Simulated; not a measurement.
## Charge state +1 of Zr_Si in SiC (P6_3mc)

Aim: the structure, spin and electronic states of Zr_Si in SiC (P6_3mc) with charge +1. The model is a cell of 108 host atoms with 1 Si taken out and 1 Zr put in.

Method: plane-wave PAW DFT, r2SCAN; relaxation and single points of a defect supercell at fixed charge in a uniform background.

## Step 1: Starting point

The cell holds 108 atoms: 53 Si, 54 C and 1 Zr. Its edges and angles: a = 9.236 Å, b = 9.236 Å, c = 15.108 Å, α = 90.0°, β = 90.0°, γ = 120.0°. It derives from SiC (space group P6_3mc). Nearest the centre at fractional (0.667, 0.667, 0.500): Zr101 at 0.00 Å, C71 at 1.89 Å, C107 at 1.89 Å, C59 at 1.89 Å, C104 at 1.89 Å, Si77 at 3.08 Å, Si53 at 3.08 Å, Si5 at 3.08 Å. The cell carries charge +1.

Known beforehand: the electronic dielectric constant, (7.09, 7.09, 7.35), and the static one, (10.43, 10.43, 10.95), computed on the host (DFPT, PBEsol, on the r2SCAN cell), and a cell off the functional's own equilibrium shifts the ionic part.

The cell's shortest repeat is 9.2 Å.

The run is spin-polarised, with the moment locked to 1 μB.

## Step 2: Geometry, r2SCAN

Random displacements of about 0.05 Å break the site symmetry at the start, so that the relaxation can reach a distorted minimum if there is one. Forces are taken at one point at (¼, ¼, ¼). The cell holds 1 electron fewer than the neutral one, with a uniform background that keeps it neutral on the whole. The electron count is odd, so at least one spin is unpaired; this run locks the moment at 1 μB.

qp1_M1.relax/input.yaml

```yaml
crystal:
  lattice:
    - [3.07866498, 0.0, 0.0]
    - [-1.53933249, 2.66620208, 0.0]
    - [0.0, 0.0, 15.1078644]
  atoms:
    - { symbol: Si, position: [0.33333333, 0.66666667, 0.8329854] }
    - { symbol: Si, position: [0.66666667, 0.33333333, 0.3329854] }
    - { symbol: Si, position: [0.66666667, 0.33333333, 0.66650102] }
    - { symbol: Si, position: [0.33333333, 0.66666667, 0.16650102] }
    - { symbol: Si, position: [0.0, 0.0, 0.49972248] }
    - { symbol: Si, position: [0.0, 0.0, 0.99972248] }
    - { symbol: C, position: [0.0, 0.0, 0.87436694] }
    - { symbol: C, position: [0.0, 0.0, 0.37436694] }
    - { symbol: C, position: [0.33333333, 0.66666667, 0.70799668] }
    - { symbol: C, position: [0.66666667, 0.33333333, 0.20799668] }
    - { symbol: C, position: [0.66666667, 0.33333333, 0.54152848] }
    - { symbol: C, position: [0.33333333, 0.66666667, 0.04152848] }
  supercell: [3, 3, 1]
  defects: [{ substitution: { at: 100, symbol: Zr } }]
total_charge: 1
basis:
  ecutwfc: 500
  xc_grid: 2
hamiltonian:
  xc: r2scan
  pseudopotentials: { kind: paw, paw: { folder: soft_1 } }
kpoints:
  mp_grid: { grid: [1, 1, 1], shift: [0.25, 0.25, 0.25] }
magnetization:
  spin_polarized: true
  initial_magnetization: 1
  spin_locking: { lock_magnetization: hard }
scf:
  occupations: { method: fixed }
  max_iter: 80
output:
  forces: true
  charged_corrections:
    epsilon: [7.09, 7.09, 7.35]
    static_epsilon: [10.43, 10.43, 10.95]
relax:
  f_tol: 0.02
  max_steps: 80
  random_displacement: { amplitude: 0.05, seed: 2339 }
checkpoint:
  write: "../qp1_M1.relax.run"
  compress: false
  write_wavefunctions: true
  write_every: 100000
```

On the command line:

```bash
dft run input.yaml --threads 4 --pin off --max-ram 15073MiB --backend cpu --events-out ev --progress --plain --runs-dir out
```

Numbers of over 12 decimals in the logs are rounded to 6 here.

The program printed:

```text
[... repeated set-up lines and file paths are left out, and long positions are rounded to six places ...]
Warning: This run holds its total moment fixed (magnetization.spin_locking.lock_magnetization: hard) and mixes its density by anderson or broyden (scf.mixing.algorithm, typed or taken by auto). [...]
Engine: dft, aarch64-unknown-linux-gnu
Pseudopotentials: kind: paw
Pseudopotential: Si, paw, valence charge 4, recommended cutoff 500 eV (meta_gga), soft_1/Si.paw
Pseudopotential: C, paw, valence charge 4, recommended cutoff 500 eV (meta_gga), soft_1/C.paw
Pseudopotential: Zr, paw, valence charge 12, recommended cutoff 500 eV (meta_gga), soft_1/Zr.paw
Functional definition: r2SCAN
  parameter k0 = 0.174
  parameter k1 = 0.065
  parameter a1 = 4.9479
  exchange = r2scan_x(k0 = k0, k1 = k1, a1 = a1)
  correlation = r2scan_c
Crystal: 108 atoms, lattice volume = 1116.095 Å³
Basis set: ecut = 500 eV, 28399 PW (Γ), exchange–correlation on 144×144×240 points (8 copies of the dense FFT grid, shifted against one another)
Bands: 328, of which v1, the nominal top of the filled ones, is band 220 counted from 1 (219 counted from 0)
Symmetry: 1 space group operations
k-points: 1
Non-local potential: Si, projectors of the file, l = 0: 2, l = 1: 2, l = 2: 1
Non-local potential: C, projectors of the file, l = 0: 2, l = 1: 2, l = 2: 1
Non-local potential: Zr, projectors of the file, l = 0: 3, l = 1: 2, l = 2: 2, l = 3: 1
PAW form: soft (Blöchl's): semilocal exchange-correlation on the pseudo side does not see the compensation charge
PAW frozen core: Si, regenerated for the run's functional (the file was generated under x = pbe(κ = 0.804, μ = 0.219515), c = pbe(β = 0.066725))
PAW frozen core: C, regenerated for the run's functional (the file was generated under x = pbe(κ = 0.804, μ = 0.219515), c = pbe(β = 0.066725))
PAW frozen core: Zr, regenerated for the run's functional (the file was generated under x = pbe(κ = 0.804, μ = 0.219515), c = pbe(β = 0.066725))
PAW one-centre angular grid: Si, 302 points (default); XC on 160 Gauss nodes
PAW one-centre angular grid: C, 302 points (default); XC on 219 of its mesh's 2255 points in the sphere
PAW one-centre angular grid: Zr, 590 points (default); XC on 160 Gauss nodes
Initial density: superposition of atomic densities (chi_scale 0.1, normalization cell, long waves kept (reshape's long-wave potential 0.57 eV rms))
Starting moments: Σ|m| = 1 μB on 108 of 108 sites
Initial wavefunctions: pseudopotential atomic-orbital guess
Functional: x = r2scan, c = r2scan; τ floored in thin density (d = 2e-4 eV/Å³)
SCF iter   1: F=—  HF=-51775.019684 eV  |F-HF|=—  |Δ(HF+E_count)|=         —  Δρ=7.32e-2 (↑7.32e-2 ↓7.25e-2)  dr2=3.21e2  dr2_τ=7.63e0  dr2_m=2.93e-2  M=1.000 μB ∫|m|=1.014 μB  β_m=1.20  ethr=3.10e-3  ⟨swp⟩=5.0  Hψ=2222  notcnv=0  defer=212
preconditioner: auto → Resta (q_TF=auto, 2.335 Å⁻¹)  ε∞=3.9  [insulator: Δε(μ)=0.206 eV  Ē_g=13.490 eV  n_scr=244 (ndim 8)  ℏωp=23.1 eV  f_vac=0.000  ε∞_Penn≈3.9]
spin=Collinear: Resta preconditioning applied to the charge; magnetization (m = ρ↑ − ρ↓) channel mixes plain (no charge-response kernel on spin).
SCF iter   2: F=—  HF=-51712.457173 eV  |F-HF|=—  |Δ(HF+E_count)|=    6.26e1  Δρ=4.28e-2 (↑4.28e-2 ↓4.27e-2)  dr2=1.08e2  dr2_τ=3.92e-1  dr2_m=1.22e-3  M=1.000 μB ∫|m|=1.155 μB  β_m=1.20  ethr=3.10e-3  ⟨swp⟩=3.0  Hψ=1121  notcnv=0  defer=208  κ⁻¹=1.0e0(r=1)
SCF iter   3: F=—  HF=-51691.780396 eV  |F-HF|=—  |Δ(HF+E_count)|=    2.07e1  Δρ=1.68e-2 (↑1.57e-2 ↓1.68e-2)  dr2=9.70e0  dr2_τ=5.63e-2  dr2_m=9.23e-2  M=1.000 μB ∫|m|=1.410 μB  β_m=1.20  ethr=3.10e-3  ⟨swp⟩=4.0  Hψ=1587  notcnv=0  defer=213  κ⁻¹=7.1e-2(r=2)
SCF iter   4: F=—  HF=-51692.306705 eV  |F-HF|=—  |Δ(HF+E_count)|=   5.26e-1  Δρ=1.18e-2 (↑1.18e-2 ↓1.18e-2)  dr2=4.56e0  dr2_τ=1.92e-2  dr2_m=2.27e-3  M=1.000 μB ∫|m|=1.266 μB  β_m=1.20  ethr=2.21e-3  ⟨swp⟩=2.5  Hψ=619  notcnv=0  defer=212  κ⁻¹=6.5e-3(r=3)
SCF iter   5: F=—  HF=-51693.086929 eV  |F-HF|=—  |Δ(HF+E_count)|=   7.80e-1  Δρ=7.08e-3 (↑3.88e-3 ↓7.08e-3)  dr2=3.42e0  dr2_τ=1.89e-2  dr2_m=8.53e-2  M=1.000 μB ∫|m|=1.339 μB  β_m=1.20  ethr=1.04e-3  ⟨swp⟩=4.0  Hψ=768  notcnv=0  defer=213  κ⁻¹=6.9e-4(r=4)
SCF iter   6: F=—  HF=-51692.961446 eV  |F-HF|=—  |Δ(HF+E_count)|=   1.25e-1  Δρ=5.77e-3 (↑3.97e-3 ↓5.77e-3)  dr2=1.68e0  dr2_τ=8.73e-3  dr2_m=3.83e-2  M=1.000 μB ∫|m|=1.233 μB  β_m=1.20  ethr=7.79e-4  ⟨swp⟩=2.0  Hψ=563  notcnv=0  defer=213  κ⁻¹=4.8e-4(r=5)
SCF iter   7: F=—  HF=-51692.958014 eV  |F-HF|=—  |Δ(HF+E_count)|=   3.43e-3  Δρ=3.16e-3 (↑2.18e-3 ↓3.16e-3)  dr2=7.58e-1  dr2_τ=3.20e-3  dr2_m=1.83e-2  M=1.000 μB ∫|m|=1.334 μB  β_m=1.20  ethr=3.83e-4  ⟨swp⟩=2.5  Hψ=634  notcnv=0  defer=213  κ⁻¹=4.0e-4(r=6)
SCF iter   8: F=—  HF=-51692.954836 eV  |F-HF|=—  |Δ(HF+E_count)|=   3.18e-3  Δρ=3.22e-3 (↑8.74e-4 ↓3.22e-3)  dr2=3.30e-1  dr2_τ=3.75e-3  dr2_m=3.24e-2  M=1.000 μB ∫|m|=1.367 μB  β_m=1.20  ethr=1.73e-4  ⟨swp⟩=3.0  Hψ=838  notcnv=0  defer=213  κ⁻¹=1.6e-4(r=7)
SCF iter   9: F=—  HF=-51692.959724 eV  |F-HF|=—  |Δ(HF+E_count)|=   4.89e-3  Δρ=1.12e-3 (↑5.78e-4 ↓1.12e-3)  dr2=3.79e-2  dr2_τ=3.01e-4  dr2_m=3.22e-3  M=1.000 μB ∫|m|=1.241 μB  β_m=1.20  ethr=7.51e-5  ⟨swp⟩=2.0  Hψ=577  notcnv=0  defer=213  κ⁻¹=2.5e-5(r=8)
SCF iter  10: F=—  HF=-51692.962297 eV  |F-HF|=—  |Δ(HF+E_count)|=   2.57e-3  Δρ=7.49e-4 (↑3.72e-4 ↓7.49e-4)  dr2=2.23e-2  dr2_τ=1.81e-4  dr2_m=1.17e-3  M=1.000 μB ∫|m|=1.198 μB  β_m=1.20  ethr=8.63e-6  ⟨swp⟩=3.5  Hψ=848  notcnv=0  defer=213  κ⁻¹=2.3e-5(r=8)
SCF iter  11: F=—  HF=-51692.962490 eV  |F-HF|=—  |Δ(HF+E_count)|=   1.93e-4  Δρ=4.15e-4 (↑2.30e-4 ↓4.15e-4)  dr2=6.36e-3  dr2_τ=5.27e-5  dr2_m=4.08e-4  M=1.000 μB ∫|m|=1.181 μB  β_m=1.20  ethr=5.08e-6  ⟨swp⟩=3.0  Hψ=847  notcnv=0  defer=213  κ⁻¹=7.8e-5(r=8)
SCF iter  12: F=—  HF=-51692.962215 eV  |F-HF|=—  |Δ(HF+E_count)|=   2.75e-4  Δρ=1.23e-4 (↑1.21e-4 ↓1.23e-4)  dr2=4.18e-4  dr2_τ=3.29e-6  dr2_m=6.68e-6  M=1.000 μB ∫|m|=1.184 μB  β_m=1.20  ethr=1.45e-6  ⟨swp⟩=1.5  Hψ=661  notcnv=0  defer=213  κ⁻¹=1.7e-5(r=8)
SCF iter  13: F=—  HF=-51692.962382 eV  |F-HF|=—  |Δ(HF+E_count)|=   1.67e-4  Δρ=1.05e-4 (↑4.79e-5 ↓1.05e-4)  dr2=4.40e-4  dr2_τ=3.51e-6  dr2_m=2.73e-5  M=1.000 μB ∫|m|=1.184 μB  β_m=1.20  ethr=9.53e-8  ⟨swp⟩=2.0  Hψ=887  notcnv=0  defer=213  κ⁻¹=2.8e-5(r=8)
SCF iter  14: F=—  HF=-51692.962398 eV  |F-HF|=—  |Δ(HF+E_count)|=   1.62e-5  Δρ=2.42e-5 (↑2.33e-5 ↓2.42e-5)  dr2=1.70e-5  dr2_τ=2.07e-7  dr2_m=1.22e-6  M=1.000 μB ∫|m|=1.185 μB  β_m=1.20  ethr=9.53e-8  ⟨swp⟩=3.0  Hψ=887  notcnv=0  defer=213  κ⁻¹=6.6e-6(r=8)
[...]
relax step  21: F+E_penalty+E_count = -51699.06833289 eV  Δ(F+E_penalty+E_count) = -5.154e-3 eV  max|allowed force component| = 4.706e-2 eV/Å  Δτ_max = 0.0242 Å  (12 SCF iters, accepted)
relax step  22: F+E_penalty+E_count = -51699.06827665 eV  Δ(F+E_penalty+E_count) = +5.624e-5 eV  max|allowed force component| = 9.692e-2 eV/Å  Δτ_max = 0.0408 Å  (11 SCF iters, rejected (line search))
relax step  23: F+E_penalty+E_count = -51699.06908967 eV  Δ(F+E_penalty+E_count) = -7.568e-4 eV  max|allowed force component| = 6.135e-2 eV/Å  Δτ_max = 0.0204 Å  (10 SCF iters, accepted)
relax step  24: F+E_penalty+E_count = -51699.06992893 eV  Δ(F+E_penalty+E_count) = -8.393e-4 eV  max|allowed force component| = 1.195e-2 eV/Å  Δτ_max = 0.0061 Å  (9 SCF iters, dr2 threshold 5.27e-7 eV, accepted)
iter 1 solved again at ethr=1.14e-11 eV; its pass at ethr=3.10e-3 eV (dr2=4.99e-8 eV) is discarded
SCF iter   1: F=—  HF=-51699.069929 eV  |F-HF|=—  |Δ(HF+E_count)|=         —  Δρ=1.22e-6 (↑9.20e-7 ↓1.22e-6)  dr2=4.98e-8  dr2_τ=4.99e-10  dr2_m=2.12e-9  M=1.000 μB ∫|m|=1.192 μB  β_m=1.20  ethr=1.14e-11  ⟨swp⟩=1.0  Hψ=1478  notcnv=0  defer=202
SCF iter   2: F=-51699.069929 eV  HF=-51699.069929 eV  |F-HF|=5.30e-9  |Δ(HF+E_count)|=   8.35e-9  Δρ=8.12e-7 (↑6.83e-7 ↓8.12e-7)  dr2=2.70e-8  dr2_τ=1.18e-10  dr2_m=2.66e-10  M=1.000 μB ∫|m|=1.192 μB  ethr=1.13e-11  ⟨swp⟩=1.5  Hψ=1554  notcnv=0
SCF 25 converged in 2 iterations: F = -51699.069929 eV  dr2 = 2.70e-8
relax step  25: F+E_penalty+E_count = -51699.06992894 eV  Δ(F+E_penalty+E_count) = -1.229e-8 eV  max|allowed force component| = 1.190e-2 eV/Å  Δτ_max = 0.0000 Å  (2 SCF iters, accepted)
NSCF: frozen V_eff on 1 k-points
the band table was solved once a step of the walk had ended and its energy, with any forces and stress, was formed, with the checks that follow a solve (3375 applications of the Hamiltonian). They found nothing against the state; [...]
iter 1 solved again at ethr=6.11e-12 eV; its pass at ethr=3.10e-3 eV (dr2=2.68e-8 eV) is discarded
SCF iter   1: F=—  HF=-51699.069929 eV  |F-HF|=—  |Δ(HF+E_count)|=         —  Δρ=8.12e-7 (↑6.82e-7 ↓8.12e-7)  dr2=2.69e-8  dr2_τ=1.18e-10  dr2_m=2.65e-10  M=1.000 μB ∫|m|=1.192 μB  β_m=1.20  ethr=6.11e-12  ⟨swp⟩=1.0  Hψ=1826  notcnv=0
SCF iter   2: F=-51699.069929 eV  HF=-51699.069929 eV  |F-HF|=2.64e-9  |Δ(HF+E_count)|=   2.43e-9  Δρ=5.21e-7 (↑5.21e-7 ↓5.17e-7)  dr2=9.39e-9  dr2_τ=6.38e-11  dr2_m=1.07e-11  M=1.000 μB ∫|m|=1.192 μB  ethr=6.11e-12  ⟨swp⟩=3.0  Hψ=1240  notcnv=0
SCF 26 converged in 2 iterations: F = -51699.069929 eV  dr2 = 9.39e-9
NSCF: frozen V_eff on 1 k-points
the band table was solved once a step of the walk had ended and its energy, with any forces and stress, was formed, with the checks that follow a solve (2108 applications of the Hamiltonian). They found nothing against the state; [...]
SCF converged after 2 iterations
Stability not checked: this state was not tested for a lower state beside it, because the mixer in use, unlike msr1, does not test its closes by its own steps (another_mixer; see scf.mixing.algorithm and scf.lower_state_search)
Magnetization: 1.0000 μB (220.0000 up, 219.0000 down)
Absolute magnetization: 1.1965 μB (∫|ρ↑−ρ↓|, with the PAW one-centre terms)
Spin contamination: 0.0044 ħ² per cell (⟨S²⟩ above its minimum at these occupations)
Per-site moments (μB) at R_I (Å): [(9.906797659181595e-5, 0.775626), (-0.000298932, 0.775096), (-0.000106643, 0.775440), [... 105 left out ...]
Free energy (F): -51699.069929 eV
Harris-Foulkes:  -51699.069929 eV  (|F-HF|=2.64e-9)
Internal energy: -51699.069929 eV  (E = F + TS)
E sigma→0 (E₀):  -51699.069929 eV
Fermi energy:    9.281279 (↑ 9.281279, ↓ 9.262541) eV
--- Per-component energies (eV) ---
  E_band       = 1264.541164
  E_kinetic    = 7484.779597
  E_local      = -5995.583354  (includes V_loc(G=0)·N_el)
  E_nonlocal   = 2434.609144
  E_hartree    = 2070.502344
  E_xc         = -5568.751617
  E_vxc        = -6505.600746  (∫ρ·V_xc dr)
  E_paw        = -35938.046156  (= ΣΔE_a)
  E_vpaw       = -599.993068  (= ΣTr[D̂ρ^β])
  E_aug_tail   = 0.000776  (compensation charges beyond the density's cutoff)
  E_vtau       = 305.324801  (kinetic-family band-sum trace: ∫τ·v_τ [+ j·A + Jᵃ·Aᵃ] dr)
  E_ewald      = -16181.027179
  E_core_change = -5.553486  (= ΣΔE_core)
  E_smearing   = -0.000000  (= −TS)
  E_closure    = -0.000000  (closes the sum)
  E_deformation_potential = 18.317733  (in the stress; not in F)
  Σ components = -51699.069929   (vs F -51699.069929, Δ=0.00e0)
--- Forces (eV/Å), atoms counted from 1 ---
  atom   1  Si     0.00143735    -0.00117025    -0.00173843
  atom   2  Si    -0.00149026     0.00325373    -0.00012553
  [... 2 atoms left out ...]
  atom   5  Si     0.00790394    -0.00554779    -0.00064240
  [... 47 atoms left out ...]
  atom  53  Si     0.00415010    -0.00598431    -0.00138984
  [... 5 atoms left out ...]
  atom  59  C      0.00150862    -0.01037927    -0.00287660
  [... 5 atoms left out ...]
  atom  65  Si     0.00421526     0.00036734    -0.00577741
  [... 5 atoms left out ...]
  atom  71  C     -0.00770513     0.01020981     0.00507933
  [... 5 atoms left out ...]
  atom  77  Si     0.00147306     0.00211783    -0.00591660
  [... 11 atoms left out ...]
  atom  89  Si     0.00851993     0.00034977    -0.00219007
  [... 11 atoms left out ...]
  atom 101  Zr    -0.00087921    -0.00231964     0.00811025
  [... 2 atoms left out ...]
  atom 104  C      0.00543924     0.00070949    -0.00046642
  [... 2 atoms left out ...]
  atom 107  C     -0.00285604    -0.00142405     0.00226979
  [... 1 atom left out ...]
  max |Σ_I F_I| component: 5.31e-2 eV/Å
--- Charged-cell corrections in eV (Makov–Payne, q = +1.000 e, ε = [10.430, 10.430, 10.950]) ---
  F (periodic)     = -51699.069929  (uncorrected; the corrections below are reported, never added to it)
  E_corr1          = +0.166523  (monopole, q²α_M/2ε̄L, of the cell on which ε is isotropic)
  F Makov-Payne    = -51698.903406  (F + E_corr1; no measured alignment; for a localised charge, not one spread in a band: unchecked)
  no potential alignment in this run, which stands beside a crystal: run the host's input off dft write-host-input, and read the two finished runs by dft place-levels (neither reads a slab, a wire or a sheet, whose cell leaves a vacuum)
--- Band table (eV) ---
  k-point 0 ↑: bands = ["-39.8943", "-17.5735", "-17.4835", "-17.4547", [... 320 left out ...] "18.2707", "18.2893", "18.3231", "18.3493"]
  k-point 0 ↓: bands = ["-39.8194", "-17.4303", "-17.4065", "-17.4003", [... 320 left out ...] "18.2775", "18.2966", "18.3303", "18.3591"]
--- Relaxed structure (25 steps of the walk, 20 accepted, 0 SCFs on fresh bases) ---
  F+E_penalty+E_count = -51699.06992894 eV   max|allowed force component| = 1.190e-2 eV/Å
  atoms:
    - { symbol: Si, position: [0.111488, 0.221471, 0.833234] }
    - { symbol: Si, position: [0.222089, 0.110775, 0.332804] }
    [... 2 atoms left out ...]
    - { symbol: Si, position: [0.002785, 0.002131, 0.500905] }
    [... 47 atoms left out ...]
    - { symbol: Si, position: [0.330698, 0.330133, 0.500991] }
    [... 5 atoms left out ...]
    - { symbol: C, position: [0.547614, 0.426621, 0.547105] }
    [... 5 atoms left out ...]
    - { symbol: Si, position: [0.329870, 0.667431, 0.500728] }
    [... 5 atoms left out ...]
    - { symbol: C, position: [0.545502, 0.787205, 0.546742] }
    [... 5 atoms left out ...]
    - { symbol: Si, position: [0.665533, 0.002990, 0.500741] }
    [... 11 atoms left out ...]
    - { symbol: Si, position: [0.665958, 0.330741, 0.500980] }
    [... 11 atoms left out ...]
    - { symbol: Zr, position: [0.664583, 0.667537, 0.491164] }
    [... 2 atoms left out ...]
    - { symbol: C, position: [0.666032, 0.667358, 0.350361] }
    [... 2 atoms left out ...]
    - { symbol: C, position: [0.905990, 0.785180, 0.546737] }
    [... 1 atom left out ...]
```

Run time: 36 min. Hardware: 4 threads of Arm Neoverse V1, shared host; peak memory 5.4 GiB.

Relaxation path (22 of 25):

```tsv
step	energy less that of the first step (eV)	largest force component (eV/Å)
1	0.0000	6.0664
2	-5.0279	1.2038
3	-5.8682	1.9010
4	-6.0379	0.7239
6	-6.0801	0.0652
7	-6.0809	0.0524
8	-6.0813	0.0280
9	-6.0819	0.0400
10	-6.0301	0.7985
11	-6.0827	0.0431
12	-6.0838	0.0534
14	-6.0882	0.1035
15	-6.0917	0.1605
16	-6.0953	0.2020
17	-5.9341	1.4898
18	-6.1008	0.1257
19	-6.0873	0.3562
20	-6.1004	0.1624
22	-6.1059	0.0969
23	-6.1067	0.0614
24	-6.1075	0.0119
25	-6.1075	0.0119
```

Relaxation steps 10, 17, 19, 20, 22 were tried and not accepted.

The atoms that moved most (Å, from the sites as typed, ahead of the random displacement, the mean shift of all atoms taken out):

```tsv
atom	dx	dy	dz	length
C104	-0.010	0.009	-0.362	0.362
C71	-0.138	0.078	0.080	0.177
C59	0.008	-0.140	0.085	0.164
C107	0.122	0.062	0.080	0.159
Zr101	-0.025	0.010	-0.128	0.131
Si62	-0.062	0.037	-0.073	0.103
Si98	0.051	0.036	-0.070	0.094
Si50	-0.005	-0.060	-0.068	0.091
```

The largest force component ends at 0.0119 eV/Å, within the tolerance of 0.02 eV/Å. The energy fell by 6.11 eV, counted from the randomly displaced start.

Neighbours of Zr101 at the end:

```tsv
atom	distance (Å)
C71	2.086
C59	2.104
C107	2.106
C104	2.127
Si62	3.065
Si50	3.075
Si98	3.082
Si65	3.094
Si77	3.097
Si53	3.104
Si5	3.111
Si89	3.121
Si29	3.124
```

[end of part 1 of 2]

[Logs are printed without paths, hosts, clocks, repeated set-up lines and the standing remarks that a program may print on its own settings, such as how far it seeks lower states.]

[Hosts, paths, dates, database ids (printed as entryN), source tags and the programs' standing remarks are cut or masked in the printed files.]

[A defect's name tells the site on which it was built; relaxed atoms can leave that site.]

[For some hosts the program warned that the k-mesh of the response run may be too coarse for force constants and the static dielectric constant; such warnings are not shown here.]
